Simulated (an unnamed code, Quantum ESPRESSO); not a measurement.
# RbCl (Pm-3m): from the cell to the phonon bands, part 2 of 4

How does RbCl (Pm-3m) vibrate, and is this structure a minimum?

Quantum ESPRESSO 7.5; DFT LDA, scalar-relativistic, plane waves, GBRV ultrasoft pseudopotentials.

So far. Step 2 (A first look): A gap of 4.5 eV opens on this mesh, so the crystal is taken as an insulator; the start stands at -2.3 GPa. Step 4 (Self-consistent run for the response): The cell stands at 0.002 GPa, close enough for phonons. The relaxed cell has a = 3.783 Å (conventional setting).

### Step 5. Linear response on the mesh

Linear response treats each wavevector in the unit cell, with no supercell; the 2×2×2 mesh fixes the range of the force constants to be had.

ph.in

```
phonons
&inputph
   prefix = 'x'
   outdir = './tmp'
   fildyn = 'x.dyn'
   tr2_ph = 1.0d-18
   epsil = .true.
   ldisp = .true.
   nq1 = 2
   nq2 = 2
   nq3 = 2
/
```

The run is started by

```console
> OMP_NUM_THREADS=1 mpirun -n 2 ph.x -nk 2 -in ph.in > ph.out
```

Numbers of over 12 decimals in the logs are rounded to 6 here.

The program printed:

```text
[banners, grids, parts of the stress and lines that vanish by symmetry left out]
[banner, memory and clock lines left out]
Program PHONON v.7.5

     ./tmp/x.save/

     IMPORTANT: XC functional enforced from input :
     Exchange-correlation= PZ
                           (   1   1   0   0   0   0   0)
     Any further DFT definition will be discarded
     Please, verify this is what you really want

     G-vector sticks info

     negative rho (up, down):  7.855E-02 0.000E+00
     Reading collected, re-writing distributed wavefunctions in ./tmp/

     Dynamical matrices for ( 2, 2, 2)  uniform grid of q-points
     (   4 q-points):
       N         xq(1)         xq(2)         xq(3)
       1   0.000000000   0.000000000   0.000000000
       2   0.000000000   0.000000000  -0.500000000
[...]
Number and degeneracy of irreps per q-point
       N         xq(1)         xq(2)         xq(3)   N irreps
       1   0.000000000   0.000000000   0.000000000       2
        3   3
       2   0.000000000   0.000000000  -0.500000000       4
[...]
3   0.000000000  -0.500000000  -0.500000000       4
[...]
4  -0.500000000  -0.500000000  -0.500000000       2
        3   3

     Calculation of q =    0.0000000   0.0000000   0.0000000

     phonons

     bravais-lattice index     =            1
     lattice parameter (alat)  =       7.1487  a.u.
     unit-cell volume          =     365.3302 (a.u.)^3
     number of atoms/cell      =            2
     number of atomic types    =            2
     kinetic-energy cut-off    =      40.0000  Ry
     charge density cut-off    =     240.0000  Ry
     convergence threshold     =      1.0E-18
     beta                      =       0.7000
     number of iterations used =            4
     Exchange-correlation= PZ
                           (   1   1   0   0   0   0   0)

     celldm(1)=    7.14872  celldm(2)=    0.00000  celldm(3)=    0.00000
     celldm(4)=    0.00000  celldm(5)=    0.00000  celldm(6)=    0.00000

     crystal axes: (cart. coord. in units of alat)
               a(1) = (  1.0000  0.0000  0.0000 )
               a(2) = (  0.0000  1.0000  0.0000 )
               a(3) = (  0.0000  0.0000  1.0000 )

     reciprocal axes: (cart. coord. in units 2 pi/alat)
               b(1) = (  1.0000  0.0000  0.0000 )
               b(2) = (  0.0000  1.0000  0.0000 )
               b(3) = (  0.0000  0.0000  1.0000 )

     Atoms inside the unit cell:

     Cartesian axes

     site n.  atom      mass           positions (alat units)
        1  Rb     85.4678   tau(    1) = (    0.00000    0.00000    0.00000  )
        2  Cl     35.4500   tau(    2) = (    0.50000    0.50000    0.50000  )

     Computing dynamical matrix for
                    q = (   0.0000000   0.0000000   0.0000000 )

     49 Sym.Ops. (with q -> -q+G )

     G cutoff =  310.6766  (  22983 G-vectors)     FFT grid: ( 36, 36, 36)
     G cutoff =  207.1178  (  12533 G-vectors)  smooth grid: ( 30, 30, 30)
     number of k points=    20

     PseudoPot. # 1 for Rb read from file:
     ./pseudo/Rb.upf
     Pseudo is Ultrasoft + core correction, Zval =  9.0

     PseudoPot. # 2 for Cl read from file:
     ./pseudo/Cl.upf
     Pseudo is Ultrasoft + core correction, Zval =  7.0

     Mode symmetry, O_h (m-3m)  point group:

     Electric field:
     Dielectric constant
     Born effective charges in two ways

     Atomic displacements:
     There are    2 irreducible representations

     Representation     1      3 modes -  To be done

     Representation     2      3 modes -  To be done

     Alpha used in Ewald sum =   2.4000

     negative rho (up, down):  7.855E-02 0.000E+00

     Electric Fields Calculation

      thresh= 1.000E-02 alpha_mix =  0.700 |ddv_scf|^2 =  1.642E-07

      [... iterations left out ...]
      thresh= 4.006E-10 alpha_mix =  0.700 |ddv_scf|^2 =  1.748E-20

     End of electric fields calculation

          Dielectric constant in cartesian axis

          (       2.913309389       0.000000000       0.000000000 )
          (       0.000000000       2.913309389       0.000000000 )
          (       0.000000000       0.000000000       2.913309389 )

          Effective charges (d Force / dE) in cartesian axis without acoustic sum rule applied (asr)

           atom    1  Rb    Mean Z*:        1.23314
      Ex  (        1.23314        0.00000        0.00000 )
      Ey  (        0.00000        1.23314        0.00000 )
      Ez  (        0.00000        0.00000        1.23314 )
           atom    2  Cl    Mean Z*:       -1.23685
      Ex  (       -1.23685        0.00000        0.00000 )
      Ey  (        0.00000       -1.23685        0.00000 )
      Ez  (        0.00000        0.00000       -1.23685 )

          Effective charges Sum: Mean:       -0.00370
             -0.00370        0.00000        0.00000
              0.00000       -0.00370        0.00000
              0.00000        0.00000       -0.00370

          Effective charges (d Force / dE) in cartesian axis with asr applied:
           atom    1  Rb    Mean Z*:        1.23500
      E*x (        1.23500        0.00000        0.00000 )
      E*y (        0.00000        1.23500        0.00000 )
      E*z (        0.00000        0.00000        1.23500 )
           atom    2  Cl    Mean Z*:       -1.23500
      E*x (       -1.23500        0.00000        0.00000 )
      E*y (        0.00000       -1.23500        0.00000 )
      E*z (        0.00000        0.00000       -1.23500 )

     Representation #   1 modes #   1   2   3

     Self-consistent Calculation

[...]
[... iterations left out ...]
[...]
End of self-consistent calculation

     Convergence has been achieved

     Representation #   2 modes #   4   5   6

     Self-consistent Calculation

[...]
End of self-consistent calculation

     Convergence has been achieved

     Number of q in the star =    1
     List of q in the star:
[...]
Dielectric constant in cartesian axis

          (       2.913309389       0.000000000       0.000000000 )
          (       0.000000000       2.913309389       0.000000000 )
          (       0.000000000       0.000000000       2.913309389 )

          Effective charges (d Force / dE) in cartesian axis without acoustic sum rule applied (asr)

           atom    1  Rb    Mean Z*:        1.23314
      Ex  (        1.23314        0.00000        0.00000 )
      Ey  (        0.00000        1.23314        0.00000 )
      Ez  (        0.00000        0.00000        1.23314 )
           atom    2  Cl    Mean Z*:       -1.23685
      Ex  (       -1.23685        0.00000        0.00000 )
      Ey  (        0.00000       -1.23685        0.00000 )
      Ez  (        0.00000        0.00000       -1.23685 )

          Effective charges Sum: Mean:       -0.00370
             -0.00370        0.00000        0.00000
              0.00000       -0.00370        0.00000
              0.00000        0.00000       -0.00370

          Effective charges (d Force / dE) in cartesian axis with asr applied:
           atom    1  Rb    Mean Z*:        1.23500
      E*x (        1.23500        0.00000        0.00000 )
      E*y (        0.00000        1.23500        0.00000 )
      E*z (        0.00000        0.00000        1.23500 )
           atom    2  Cl    Mean Z*:       -1.23500
      E*x (       -1.23500        0.00000        0.00000 )
      E*y (        0.00000       -1.23500        0.00000 )
      E*z (        0.00000        0.00000       -1.23500 )

          Effective charges (d P / du) in cartesian axis

           atom      1Rb
      Px  (        1.23314        0.00000        0.00000 )
      Py  (        0.00000        1.23314        0.00000 )
      Pz  (        0.00000        0.00000        1.23314 )
           atom      2Cl
      Px  (       -1.23685        0.00000        0.00000 )
      Py  (        0.00000       -1.23685        0.00000 )
      Pz  (        0.00000        0.00000       -1.23685 )

     Diagonalizing the dynamical matrix

     q = (    0.000000000   0.000000000   0.000000000 )

 **************************************************************************
     freq (    1) =      -0.139685 [THz] =      -4.659382 [cm-1]
     freq (    2) =      -0.139685 [THz] =      -4.659382 [cm-1]
     freq (    3) =      -0.139685 [THz] =      -4.659382 [cm-1]
     freq (    4) =       3.610597 [THz] =     120.436564 [cm-1]
     freq (    5) =       3.610597 [THz] =     120.436564 [cm-1]
     freq (    6) =       3.610597 [THz] =     120.436564 [cm-1]
 **************************************************************************

     Mode symmetry, O_h (m-3m)  point group:

     freq (   1-   3) =         -4.7  [cm-1]   --> T_1u G_15  G_4- I
     freq (   4-   6) =        120.4  [cm-1]   --> T_1u G_15  G_4- I

     Calculation of q =    0.0000000   0.0000000  -0.5000000
     [... set-up and bands at k+q left out ...]

     Mode symmetry, D_4h(4/mmm) point group:

     Atomic displacements:
     There are    4 irreducible representations

[...]
Message from routine init_vloc:
     Interpolation table for Vloc re-allocated

     Alpha used in Ewald sum =   2.4000

     negative rho (up, down):  7.855E-02 0.000E+00

     Representation #   1 mode #   1

[...]
Convergence has been achieved

     Representation #   2 modes #   2   3

[...]
Convergence has been achieved

     Representation #   3 mode #   4

[...]
Convergence has been achieved

     Representation #   4 modes #   5   6

[...]
Convergence has been achieved

     Number of q in the star =    3
     List of q in the star:
[...]
Diagonalizing the dynamical matrix

     q = (    0.000000000   0.000000000  -0.500000000 )

[...]
freq (    1) =       1.813693 [THz] =      60.498300 [cm-1]
     freq (    2) =       1.813693 [THz] =      60.498300 [cm-1]
     freq (    3) =       3.144838 [THz] =     104.900492 [cm-1]
     freq (    4) =       3.144838 [THz] =     104.900492 [cm-1]
     freq (    5) =       3.395099 [THz] =     113.248299 [cm-1]
     freq (    6) =       5.029594 [THz] =     167.769209 [cm-1]
[...]
Mode symmetry, D_4h(4/mmm) point group:

     freq (   1-   2) =         60.5  [cm-1]   --> E_u  X_5' M_5'
     freq (   3-   4) =        104.9  [cm-1]   --> E_g  X_5  M_5
     freq (   5-   5) =        113.2  [cm-1]   --> A_2u X_4' M_4'
     freq (   6-   6) =        167.8  [cm-1]   --> A_1g X_1  M_1

     Calculation of q =    0.0000000  -0.5000000  -0.5000000
     [... set-up and bands at k+q left out ...]

     Mode symmetry, D_4h(4/mmm) point group:

     Atomic displacements:
     There are    4 irreducible representations

[...]
Alpha used in Ewald sum =   2.4000

     negative rho (up, down):  7.855E-02 0.000E+00

     Representation #   1 mode #   1

[...]
Convergence has been achieved

     Representation #   2 mode #   2

[...]
Convergence has been achieved

     Representation #   3 modes #   3   4

[...]
Convergence has been achieved

     Representation #   4 modes #   5   6

[...]
Convergence has been achieved

     Number of q in the star =    3
     List of q in the star:
[...]
3  -0.500000000   0.000000000  -0.500000000

     Diagonalizing the dynamical matrix

     q = (    0.000000000  -0.500000000  -0.500000000 )

[...]
freq (    1) =       1.662739 [THz] =      55.462988 [cm-1]
     freq (    2) =       2.365796 [THz] =      78.914470 [cm-1]
     freq (    3) =       2.365796 [THz] =      78.914470 [cm-1]
     freq (    4) =       2.870293 [THz] =      95.742678 [cm-1]
     freq (    5) =       4.467407 [THz] =     149.016654 [cm-1]
     freq (    6) =       4.467407 [THz] =     149.016654 [cm-1]
[...]
Mode symmetry, D_4h(4/mmm) point group:

     freq (   1-   1) =         55.5  [cm-1]   --> A_2u X_4' M_4'
     freq (   2-   3) =         78.9  [cm-1]   --> E_u  X_5' M_5'
     freq (   4-   4) =         95.7  [cm-1]   --> B_1u X_2' M_2'
     freq (   5-   6) =        149.0  [cm-1]   --> E_u  X_5' M_5'

     Calculation of q =   -0.5000000  -0.5000000  -0.5000000
     [... set-up and bands at k+q left out ...]

     Mode symmetry, O_h (m-3m)  point group:

     Atomic displacements:
     There are    2 irreducible representations

     Representation     1      3 modes -  To be done

     Representation     2      3 modes -  To be done

     Alpha used in Ewald sum =   2.4000

     negative rho (up, down):  7.855E-02 0.000E+00

     Representation #   1 modes #   1   2   3

     Self-consistent Calculation

[...]
[... iterations left out ...]
[...]
End of self-consistent calculation

     Convergence has been achieved

     Representation #   2 modes #   4   5   6

     Self-consistent Calculation

      thresh= 1.000E-02 alpha_mix =  0.700 |ddv_scf|^2 =  1.305E-06

      [... iterations left out ...]
      thresh= 1.421E-10 alpha_mix =  0.700 |ddv_scf|^2 =  1.178E-20

     End of self-consistent calculation

     Convergence has been achieved

     Number of q in the star =    1
     List of q in the star:
          1  -0.500000000  -0.500000000  -0.500000000

     Diagonalizing the dynamical matrix

     q = (   -0.500000000  -0.500000000  -0.500000000 )

 **************************************************************************
     freq (    1) =       2.589778 [THz] =      86.385704 [cm-1]
     freq (    2) =       2.589778 [THz] =      86.385704 [cm-1]
     freq (    3) =       2.589778 [THz] =      86.385704 [cm-1]
     freq (    4) =       4.332396 [THz] =     144.513189 [cm-1]
     freq (    5) =       4.332396 [THz] =     144.513189 [cm-1]
     freq (    6) =       4.332396 [THz] =     144.513189 [cm-1]
 **************************************************************************

     Mode symmetry, O_h (m-3m)  point group:

     freq (   1-   3) =         86.4  [cm-1]   --> T_1u G_15  G_4-
     freq (   4-   6) =        144.5  [cm-1]   --> T_2g G_25' G_5+
```

Hardware: 2 MPI ranks of Intel Xeon Platinum 8488C (Sapphire Rapids), shared host.

Numbers from this step:

```yaml
miss_of_the_charge_sum_rule: 0.003710 e
largest_acoustic_frequency_at_the_zone_centre_before_the_sum_rule: -4.66 cm⁻¹
highest_optical_zone_centre_mode_no_lo_to_term: 120.4 cm⁻¹
lowest_optical_zone_centre_mode: 120.4 cm⁻¹
mean_high_frequency_dielectric_constant: 2.913
largest_born_charge_in_size_third_of_the_trace: 1.237 e
lowest_mode_on_the_q_mesh_acoustic_ones_at_the_zone_centre_apart: 55.46 cm⁻¹
```

Frequencies (cm⁻¹) at each irreducible wavevector; negative means imaginary. Frequencies by wavevector:

```
 q (fractions)  star  mode 1  mode 2  mode 3  mode 4  mode 5  mode 6
         0 0 0     1   -4.66   -4.66   -4.66   120.4   120.4   120.4
      0 0 -0.5     3    60.5    60.5   104.9   104.9   113.2   167.8
   0 -0.5 -0.5     3   55.46   78.91   78.91   95.74     149     149
-0.5 -0.5 -0.5     1   86.39   86.39   86.39   144.5   144.5   144.5
```

Optical modes; normalised displacements of the dynamical-matrix file. The modes at Γ (shares of kinetic energy by element, %):

| mode | frequency (cm⁻¹) | symmetry | Rb % | Cl % |
| --- | --- | --- | --- | --- |
| 1 | 120.4 | T1u | 29 | 71 |
| 2 | 120.4 | T1u | 29 | 71 |
| 3 | 120.4 | T1u | 29 | 71 |

Displacements in mode 2 (120.4 cm⁻¹), the largest set to 1:
```
Rb1  0.00  0.00 -0.42
Cl2  0.00  0.00  1.00
```

Born charge (rows field, columns displacement), before the sum rule (e), principal values of the symmetric part by kind of site:

| atom | atoms with these values | low | middle | high | mean |
| --- | --- | --- | --- | --- | --- |
| Rb1 | 1 | 1.23 | 1.23 | 1.23 | 1.23 |
| Cl2 | 1 | -1.24 | -1.24 | -1.24 | -1.24 |

In full for Rb1:

```
1.23 0.00 0.00
0.00 1.23 0.00
0.00 0.00 1.23
```

High-frequency dielectric tensor:

```
2.91 0.00 0.00
0.00 2.91 0.00
0.00 0.00 2.91
```

The acoustic modes at Γ come out as far as 4.7 cm⁻¹ from zero, where they should vanish, a small numerical error; the Born charges miss their sum rule by 0.0037 e, which is good.

### Step 6. Fourier transform to real space

The dynamical matrices of the mesh are Fourier-transformed to force constants in real space, after the long-range dipole part is taken out.

q2r.in

```
&input
   fildyn = 'x.dyn'
   zasr = 'simple'
   flfrc = 'x.fc'
/
```

The run is started by

```console
> q2r.x < q2r.in > q2r.out
```

The program printed:

```text
[banners, grids, parts of the stress and lines that vanish by symmetry left out]
[banner, memory and clock lines left out]
Program Q2R v.7.5

  reading grid info from file x.dyn0

  reading force constants from file x.dyn1
 macroscopic fields = T
   2.91331   0.00000   0.00000
   0.00000   2.91331   0.00000
[...]
na=            1
[...]
na=            2
[...]
0.00000  -1.23685   0.00000
   0.00000   0.00000  -1.23685
  alpha Ewald:    1.294486
  nqs=            1
 q=   0.00000000  0.00000000  0.00000000
  reading force constants from file x.dyn2
  alpha Ewald:    1.294486
  nqs=            3
 q=   0.00000000  0.00000000 -0.50000000
[...]
reading force constants from file x.dyn3
  alpha Ewald:    1.294486
  nqs=            3
[...]
q=  -0.50000000  0.00000000 -0.50000000
  reading force constants from file x.dyn4
  alpha Ewald:    1.294486
  nqs=            1
 q=  -0.50000000 -0.50000000 -0.50000000

      q-space grid ok, #points =    8

      fft-check success (sum of imaginary terms < 10^-12)
```

### Step 7. Interpolated phonon bands

From the force constants any wavevector is cheap; points of the mesh come back as solved, but for the sum rule and, in polar crystals, the LO-TO term at Γ; the rest is interpolation.

matdyn.in

```
&input
   asr = 'simple'
   flfrc = 'x.fc'
   flfrq = 'x.freq'
   flvec = 'x.modes'
   q_in_band_form = .true.
   q_in_cryst_coord = .true.
/
8
  0.0000000   0.0000000   0.0000000  12  ! GAMMA
  0.0000000   0.5000000   0.0000000  12  ! X
  0.5000000   0.5000000   0.0000000  12  ! M
  0.0000000   0.0000000   0.0000000  12  ! GAMMA
  0.5000000   0.5000000   0.5000000  12  ! R
  0.0000000   0.5000000   0.0000000   1  ! X
  0.5000000   0.5000000   0.5000000  12  ! R
  0.5000000   0.5000000   0.0000000   1  ! M
```

The run is started by

```console
> matdyn.x -in matdyn.in > matdyn.out
```

The program printed:

```text
[banner, memory and clock lines left out]
Program MATDYN v.7.5

 mass for atomic type   1 not given; uses mass from file x.fc
 mass for atomic type   2 not given; uses mass from file x.fc
```

Read from the output:

- lowest frequency on the path: 0 cm⁻¹

Matdyn.x, sum rule simple. The phonon branches at the labelled points (cm⁻¹):

| point | branch 1 | branch 2 | branch 3 | branch 4 | branch 5 | branch 6 |
| --- | --- | --- | --- | --- | --- | --- |
| Γ | 0 | 0 | 0 | 121 | 121 | 183 |
| halfway | 39 | 39 | 75 | 114 | 114 | 178 |
| X | 61 | 61 | 105 | 105 | 113 | 168 |
| halfway | 58 | 75 | 95 | 101 | 132 | 156 |
| M | 56 | 79 | 79 | 96 | 149 | 149 |
| halfway | 48 | 57 | 89 | 108 | 136 | 156 |
| Γ | 0 | 0 | 0 | 121 | 121 | 183 |
| halfway | 64 | 64 | 90 | 130 | 130 | 145 |
| R | 86 | 86 | 86 | 145 | 145 | 145 |
| halfway | 73 | 73 | 88 | 121 | 133 | 151 |
| X | 61 | 61 | 105 | 105 | 113 | 168 |
| jump to R | 86 | 86 | 86 | 145 | 145 | 145 |
| halfway | 73 | 82 | 82 | 123 | 147 | 147 |
| M | 56 | 79 | 79 | 96 | 149 | 149 |

The phonon branches as a text plot (rows in cm⁻¹):

```
    179 |*****                  *****
    172 |     ***             **     *                   *
    164 |        **          *                         **
    156 |          **                 *              **
    149 |            ********          *        *****      ******
    141 |            *     **           ***********       **
    134 |           *        *           **      ****
    126 |          *          ***   *****          * **     **
    118 |***      *           ******                ** *
    111 |   ******           *                        * **    *
    103 |     *******     ***                          ***     *
     95 |          * ***** **                        **         *
     88 |    *      **   **            ****   *******     **
     80 |           ******   *            ****  ****       ******
     72 |   *      *      **          *  *         ***       *
     65 |        **         * *      *  *             ***     *
     57 |     **************           *                **     **
     50 |  *                ** *      *
     42 |   **               **     *
     34 |                     ***    *
     27 | **                   *    *
     19 |                       ** *
     11 |**                      * *
      4 |*                        *
         Γ      X      M          Γ            R        X|R     M
```

All branches are real along the path.

(Continued in part 3 of 4.)

[Host names and launcher messages were left out of these logs when they were recorded.]

[Logs are printed without paths, hosts, clocks, repeated set-up lines and the standing remarks that a program may print on its own settings, such as how far it seeks lower states.]

[Hosts, paths, dates, database ids (printed as entryN), source tags and the programs' standing remarks are cut or masked in the printed files.]
